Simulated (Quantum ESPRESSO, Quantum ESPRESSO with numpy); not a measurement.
# Band extrema and thermoelectric coefficients of TiO2 (Rutile), part 5 of 5

How do electrons and holes move in TiO2 (Rutile)? Find the band edges, their curvature and the transport coefficients against doping.

Quantum ESPRESSO 7.5; DFT PBEsol, scalar-relativistic, plane waves, PseudoDojo norm-conserving pseudopotentials.

So far, gap on the ground-state mesh (eV): step 2 (a first look on a coarse mesh) 1.88; step 3 (ground state) 1.88.

## (6) Transport from the interpolated bands (continued)

Rigid bands, constant relaxation time; rows that the mesh does not resolve are left out; y agrees with x. Transport, by row, the first 40 of 48 rows:

| T (K) | doping (cm^-3, + holes) | mu - E_VBM (eV) | S x (uV/K) | S z (uV/K) | sigma/tau x (1/(Ω m s)) | sigma/tau z (1/(Ω m s)) | kappa_e/tau x (W/(m K s)) | kappa_e/tau z (W/(m K s)) | S² sigma/tau x (W/(m K² s)) | S² sigma/tau z (W/(m K² s)) | R_H, B along z (cm³/C) | Lorenz number (1e-8 V²/K²) | conductivity mass (m_e) | minority/majority carriers | mean S with tau ~ 1/DOS (uV/K) |
| --- | --- | --- | --- | --- | --- | --- | --- | --- | --- | --- | --- | --- | --- | --- | --- |
| 300 | -1.00e21 | 1.958 | -159 | -154.3 | 2.67e19 | 2.79e19 | 1.49e14 | 1.61e14 | 6.76e11 | 6.64e11 | -0.00178 | 1.89 | 1.04 | 1.20e-34 | -100.8 |
| 300 | -3.00e20 | 1.913 | -249.7 | -240.3 | 8.13e18 | 8.79e18 | 4.63e13 | 5.18e13 | 5.07e11 | 5.08e11 | -0.00763 | 1.92 | 1.01 | 2.30e-33 | -142.3 |
| 300 | -1.00e20 | 1.88 | -337.6 | -324.5 | 2.71e18 | 3.00e18 | 1.60e13 | 1.85e13 | 3.09e11 | 3.16e11 | -0.0254 | 2 | 1 | 2.50e-32 | -197.1 |
| 300 | -3.00e19 | 1.847 | -437.9 | -422.6 | 8.11e17 | 9.11e17 | 4.91e12 | 5.77e12 | 1.55e11 | 1.63e11 | -0.0884 | 2.05 | 1 | 3.00e-31 | -280.9 |
| 300 | -1.00e19 | 1.818 | -531.4 | -515.3 | 2.70e17 | 3.05e17 | 1.65e12 | 1.95e12 | 7.62e10 | 8.10e10 | -0.269 | 2.07 | 1 | 2.80e-30 | -369.1 |
| 300 | -3.00e18 | 1.787 | -634.7 | -618.3 | 8.09e16 | 9.16e16 | 4.97e11 | 5.89e11 | 3.26e10 | 3.50e10 | -0.901 | 2.08 | 1 | 3.10e-29 | -470.4 |
| 300 | -1.00e18 | 1.758 | -729.2 | -712.7 | 2.70e16 | 3.05e16 | 1.66e11 | 1.97e11 | 1.43e10 | 1.55e10 | -2.71 | 2.09 | 1 | 2.80e-28 | -564.4 |
| 300 | -1.00e17 | 1.699 | -927.6 | -911.1 | 2.70e15 | 3.06e15 | 1.66e10 | 1.97e10 | 2.32e9 | 2.54e9 | -27.1 | 2.09 | 1 | 2.80e-26 | -762.5 |
| 300 | 1.00e17 | 0.1778 | 799 | 805.9 | 1.48e15 | 9.59e14 | 7.81e9 | 5.34e9 | 9.44e8 | 6.23e8 | 62 | 1.78 | 2.16 | 2.80e-26 | 767.3 |
| 300 | 1.00e18 | 0.1182 | 600.6 | 607.5 | 1.48e16 | 9.59e15 | 7.81e10 | 5.34e10 | 5.34e9 | 3.54e9 | 6.2 | 1.78 | 2.16 | 2.80e-28 | 569 |
| 300 | 3.00e18 | 0.0896 | 506 | 512.9 | 4.44e16 | 2.88e16 | 2.35e11 | 1.60e11 | 1.14e10 | 7.58e9 | 2.07 | 1.79 | 2.16 | 3.10e-29 | 474.5 |
| 300 | 1.00e19 | 0.0577 | 402.6 | 409.5 | 1.48e17 | 9.62e16 | 7.87e11 | 5.38e11 | 2.40e10 | 1.61e10 | 0.62 | 1.79 | 2.15 | 2.70e-30 | 371.3 |
| 300 | 3.00e19 | 0.0272 | 308.8 | 315.9 | 4.46e17 | 2.91e17 | 2.40e12 | 1.64e12 | 4.26e10 | 2.90e10 | 0.207 | 1.81 | 2.14 | 2.70e-31 | 278.3 |
| 300 | 1.00e20 | -0.0114 | 208.8 | 215.9 | 1.50e18 | 9.88e17 | 8.38e12 | 5.75e12 | 6.54e10 | 4.61e10 | 0.062 | 1.88 | 2.12 | 1.90e-32 | 180.2 |
| 300 | 3.00e20 | -0.0609 | 126.2 | 132.8 | 4.54e18 | 3.09e18 | 2.76e13 | 1.92e13 | 7.23e10 | 5.46e10 | 0.0207 | 2.04 | 2.08 | 9.10e-34 | 101.4 |
| 300 | 1.00e21 | -0.1607 | 61 | 64.2 | 1.51e19 | 1.10e19 | 1.03e14 | 7.45e13 | 5.60e10 | 4.53e10 | 0.00611 | 2.27 | 2.06 | 5.70e-36 | 42.5 |
| 600 | -1.00e21 | 1.917 | -229.1 | -229.6 | 2.39e19 | 2.50e19 | 2.27e14 | 2.49e14 | 1.26e12 | 1.32e12 | -0.0014 | 1.61 | 1.16 | 2.00e-17 | -170.7 |
| 600 | -3.00e20 | 1.845 | -329.3 | -328.1 | 7.32e18 | 7.70e18 | 6.83e13 | 7.60e13 | 7.94e11 | 8.29e11 | -0.00524 | 1.59 | 1.13 | 2.60e-16 | -253.7 |
| 600 | -1.00e20 | 1.786 | -422.8 | -420.9 | 2.45e18 | 2.59e18 | 2.28e13 | 2.55e13 | 4.39e11 | 4.59e11 | -0.0163 | 1.58 | 1.13 | 2.50e-15 | -339.7 |
| 600 | -3.00e19 | 1.722 | -526.1 | -523.9 | 7.38e17 | 7.79e17 | 6.86e12 | 7.68e12 | 2.04e11 | 2.14e11 | -0.0552 | 1.58 | 1.12 | 2.80e-14 | -439.9 |
| 600 | -1.00e19 | 1.665 | -620.6 | -618.4 | 2.46e17 | 2.60e17 | 2.29e12 | 2.56e12 | 9.48e10 | 9.94e10 | -0.166 | 1.58 | 1.12 | 2.60e-13 | -533.5 |
| 600 | -3.00e18 | 1.603 | -724.3 | -722.1 | 7.38e16 | 7.80e16 | 6.86e11 | 7.69e11 | 3.87e10 | 4.07e10 | -0.555 | 1.58 | 1.12 | 2.90e-12 | -636.9 |
| 600 | -1.00e18 | 1.546 | -819 | -816.7 | 2.46e16 | 2.60e16 | 2.29e11 | 2.57e11 | 1.65e10 | 1.73e10 | -1.67 | 1.58 | 1.12 | 2.60e-11 | -731.5 |
| 600 | -1.00e17 | 1.427 | -1017 | -1015 | 2.46e15 | 2.60e15 | 2.29e10 | 2.57e10 | 2.55e9 | 2.68e9 | -16.7 | 1.58 | 1.12 | 2.60e-9 | -929.9 |
| 600 | 1.00e17 | 0.4047 | 880.1 | 888.1 | 1.50e15 | 1.03e15 | 1.59e10 | 1.14e10 | 1.16e9 | 8.15e8 | 61.6 | 1.79 | 2.1 | 2.60e-9 | 844.8 |
| 600 | 1.00e18 | 0.2856 | 681.7 | 689.7 | 1.50e16 | 1.03e16 | 1.59e11 | 1.14e11 | 6.96e9 | 4.92e9 | 6.16 | 1.79 | 2.1 | 2.60e-11 | 646.4 |
| 600 | 3.00e18 | 0.2287 | 587.1 | 595.1 | 4.49e16 | 3.10e16 | 4.78e11 | 3.42e11 | 1.55e10 | 1.10e10 | 2.05 | 1.79 | 2.1 | 2.90e-12 | 551.8 |
| 600 | 1.00e19 | 0.1658 | 483.5 | 491.5 | 1.50e17 | 1.04e17 | 1.59e12 | 1.14e12 | 3.50e10 | 2.50e10 | 0.616 | 1.79 | 2.1 | 2.50e-13 | 448.2 |
| 600 | 3.00e19 | 0.1074 | 389.3 | 397.2 | 4.50e17 | 3.11e17 | 4.81e12 | 3.44e12 | 6.81e10 | 4.91e10 | 0.205 | 1.8 | 2.1 | 2.70e-14 | 354.2 |
| 600 | 1.00e20 | 0.0396 | 287.2 | 294.9 | 1.50e18 | 1.04e18 | 1.63e13 | 1.17e13 | 1.24e11 | 9.08e10 | 0.0615 | 1.83 | 2.09 | 2.20e-15 | 252.7 |
| 600 | 3.00e20 | -0.033 | 197.6 | 204.6 | 4.50e18 | 3.18e18 | 5.09e13 | 3.68e13 | 1.76e11 | 1.33e11 | 0.0205 | 1.9 | 2.08 | 1.80e-16 | 164.3 |
| 600 | 1.00e21 | -0.1487 | 111.7 | 116.5 | 1.48e19 | 1.09e19 | 1.84e14 | 1.37e14 | 1.85e11 | 1.48e11 | 0.00604 | 2.08 | 2.08 | 5.80e-18 | 80.3 |
| 900 | -1.00e21 | 1.858 | -269.4 | -270.7 | 2.14e19 | 2.26e19 | 2.70e14 | 2.83e14 | 1.55e12 | 1.65e12 | -0.00121 | 1.4 | 1.29 | 1.80e-11 | -222.6 |
| 900 | -3.00e20 | 1.758 | -371.6 | -372.4 | 6.54e18 | 6.90e18 | 8.10e13 | 8.57e13 | 9.03e11 | 9.56e11 | -0.00432 | 1.38 | 1.27 | 2.10e-10 | -317.8 |
| 900 | -1.00e20 | 1.67 | -465.8 | -466.4 | 2.19e18 | 2.31e18 | 2.70e13 | 2.87e13 | 4.75e11 | 5.03e11 | -0.0132 | 1.37 | 1.26 | 2.00e-9 | -409.4 |
| 900 | -3.00e19 | 1.576 | -569.4 | -569.9 | 6.59e17 | 6.95e17 | 8.11e12 | 8.61e12 | 2.14e11 | 2.26e11 | -0.0444 | 1.37 | 1.26 | 2.20e-8 | -512.1 |
| 900 | -1.00e19 | 1.491 | -664 | -664.6 | 2.20e17 | 2.32e17 | 2.70e12 | 2.87e12 | 9.68e10 | 1.02e11 | -0.133 | 1.37 | 1.26 | 2.00e-7 | -606.4 |
| 900 | -3.00e18 | 1.397 | -767.7 | -768.3 | 6.59e16 | 6.95e16 | 8.12e11 | 8.62e11 | 3.88e10 | 4.10e10 | -0.445 | 1.37 | 1.26 | 2.20e-6 | -710 |
| 900 | -1.00e18 | 1.312 | -862.4 | -862.9 | 2.20e16 | 2.32e16 | 2.72e11 | 2.88e11 | 1.63e10 | 1.73e10 | -1.34 | 1.38 | 1.26 | 2.00e-5 | -804.5 |
| 900 | -1.00e17 | 1.134 | -1057 | -1059 | 2.20e15 | 2.32e15 | 4.42e10 | 4.11e10 | 2.46e9 | 2.61e9 | -13.2 | 2.14 | 1.26 | 0.002 | -988.8 |

Mean of the diagonal. Table of Seebeck coefficient by p-type doping:

| p-type doping (cm^-3) | 300 K (μV/K) | 600 K (μV/K) | 900 K (μV/K) |
| --- | --- | --- | --- |
| 1.0e17 | 801 | 883 | 925 |
| 1.0e18 | 603 | 684 | 735 |
| 3.0e18 | 508 | 590 | 641 |
| 1.0e19 | 405 | 486 | 537 |
| 3.0e19 | 311 | 392 | 443 |
| 1.0e20 | 211 | 290 | 340 |
| 3.0e20 | 128 | 200 | 249 |
| 1.0e21 | 62.1 | 113 | 157 |

The density of states has structure finer than the step of the table below, so its rows give means over 0.1 eV, whole bins alone (the curve runs from -1.5 to 3.38 eV). Peaks (eV: height): 2.60: 8.61, 3.06: 9.36, 3.24: 16.0.

The density of states by energy, zero at the valence-band maximum; means over each step:

| energy (eV) | density of states (states/eV/cell) |
| --- | --- |
| -1.4 | 4.93 |
| -1.3 | 4.47 |
| -1.2 | 4.70 |
| -1.1 | 4.73 |
| -1.0 | 5.31 |
| -0.9 | 5.19 |
| -0.8 | 4.57 |
| -0.7 | 3.03 |
| -0.6 | 1.81 |
| -0.5 | 1.38 |
| -0.4 | 1.000 |
| -0.3 | 0.756 |
| -0.2 | 0.593 |
| -0.1 | 0.430 |
| 0.0 | 0.123 |
| 0.1 | 0 |
| 0.2 | 0 |
| 0.3 | 0 |
| 0.4 | 0 |
| 0.5 | 0 |
| 0.6 | 0 |
| 0.7 | 0 |
| 0.8 | 0 |
| 0.9 | 0 |
| 1.0 | 0 |
| 1.1 | 0 |
| 1.2 | 0 |
| 1.3 | 0 |
| 1.4 | 0 |
| 1.5 | 0 |
| 1.6 | 0 |
| 1.7 | 0 |
| 1.8 | 0 |
| 1.9 | 0.285 |
| 2.0 | 2.25 |
| 2.1 | 3.87 |
| 2.2 | 4.22 |
| 2.3 | 4.17 |
| 2.4 | 4.28 |
| 2.5 | 5.60 |
| 2.6 | 8.01 |
| 2.7 | 7.47 |
| 2.8 | 6.56 |
| 2.9 | 6.42 |
| 3.0 | 7.13 |
| 3.1 | 7.65 |
| 3.2 | 11.3 |
| 3.3 | 7.37 |

Settings: bands on 12×12×16 points, 1626 star functions (5 a point), sums on 63×63×105; no shift of the gap.

The thermal density-of-states mass of electrons, 2.8 mₑ, differs from 0.90 mₑ from the curvature and the valley count: further valleys within a few kT add their states.

## (7) Outcome

```json
{
  "gap": "1.882 eV, direct",
  "valence-band maximum": "Γ",
  "conduction-band minimum": "Γ",
  "electron masses (mₑ)": "0.554, 1.14, 1.14",
  "hole masses (mₑ)": "2.45, 2.45, 4.16",
  "Seebeck coefficient at 300 K, n-type 1e19 cm⁻³ (x, y, z)": "-531, -531, -515 µV/K",
  "Seebeck coefficient at 300 K, p-type 1e19 cm⁻³ (x, y, z)": "403, 403, 410 µV/K"
}
```

In words: TiO2 (Rutile) has a direct gap of 1.88 eV at this level, from Γ to Γ, with conductivity masses of 0.84 mₑ (from the curvature) for electrons and 2.8 mₑ for holes. The conduction valley is anisotropic: its heaviest mass is 2.1 times its lightest. A second conduction valley lies only 0.029 eV higher, about kT at 300 K or less and within the error of the functional, so it shares the electrons and the place of the minimum is not settled. At 1e20 cm⁻³ and 300 K the power factor over τ is larger for electrons, by a factor of 5.3; equal relaxation times are assumed, which favours heavy bands. Between 1e17 and 1e18 cm⁻³ the Seebeck coefficient of holes falls by 198 µV/K, the (k/e) ln 10 = 198 µV/K a decade of a non-degenerate gas. Semilocal functionals usually give gaps that are too small, and light masses that are too light along with them.

Calculation against experiment:

```
                  quantity  measured  PBEsol PseudoDojo norm-conserving, Quantum ESPRESSO
band gap (direct gap) (eV)      3.03                                      1.88 (-1.15 eV)
```

Measured values from arxiv:2011.08928 (2020).

How well it matches: The band gap is off by -1.15 eV: a clear miss. Local and semilocal functionals usually give gaps below the measured ones. An optical gap can lie under the band gap by the exciton's binding. Zero-point and thermal motion shift the measured gap.

Wall times in the study that this comes from, which may hold more runs than are used here (Quantum ESPRESSO's pw.x, PBEsol, TiO2, 6 atoms, cutoff 84 Ry), all on 4 MPI ranks of Arm Neoverse V2, shared host:

| run | k-mesh | dense mesh | wall time |
| --- | --- | --- | --- |
| SCF | 4×4×6 | – | 23 s |
| SCF | 6×6×10 | – | 97 s |
| states at fixed density | 12×12×16 | 12×12×16 | 98 s |
| bands at fixed density | – | – | 77 s |

Each time is that of one step. Some steps read the files of earlier runs, which need not all be listed here.

[Launcher and loader lines and one remark on files are left out of these logs.]

[Logs are printed without paths, hosts, clocks, repeated set-up lines and the standing remarks that a program may print on its own settings, such as how far it seeks lower states.]

[Hosts, paths, dates, database ids (printed as entryN), source tags and the programs' standing remarks are cut or masked in the printed files.]
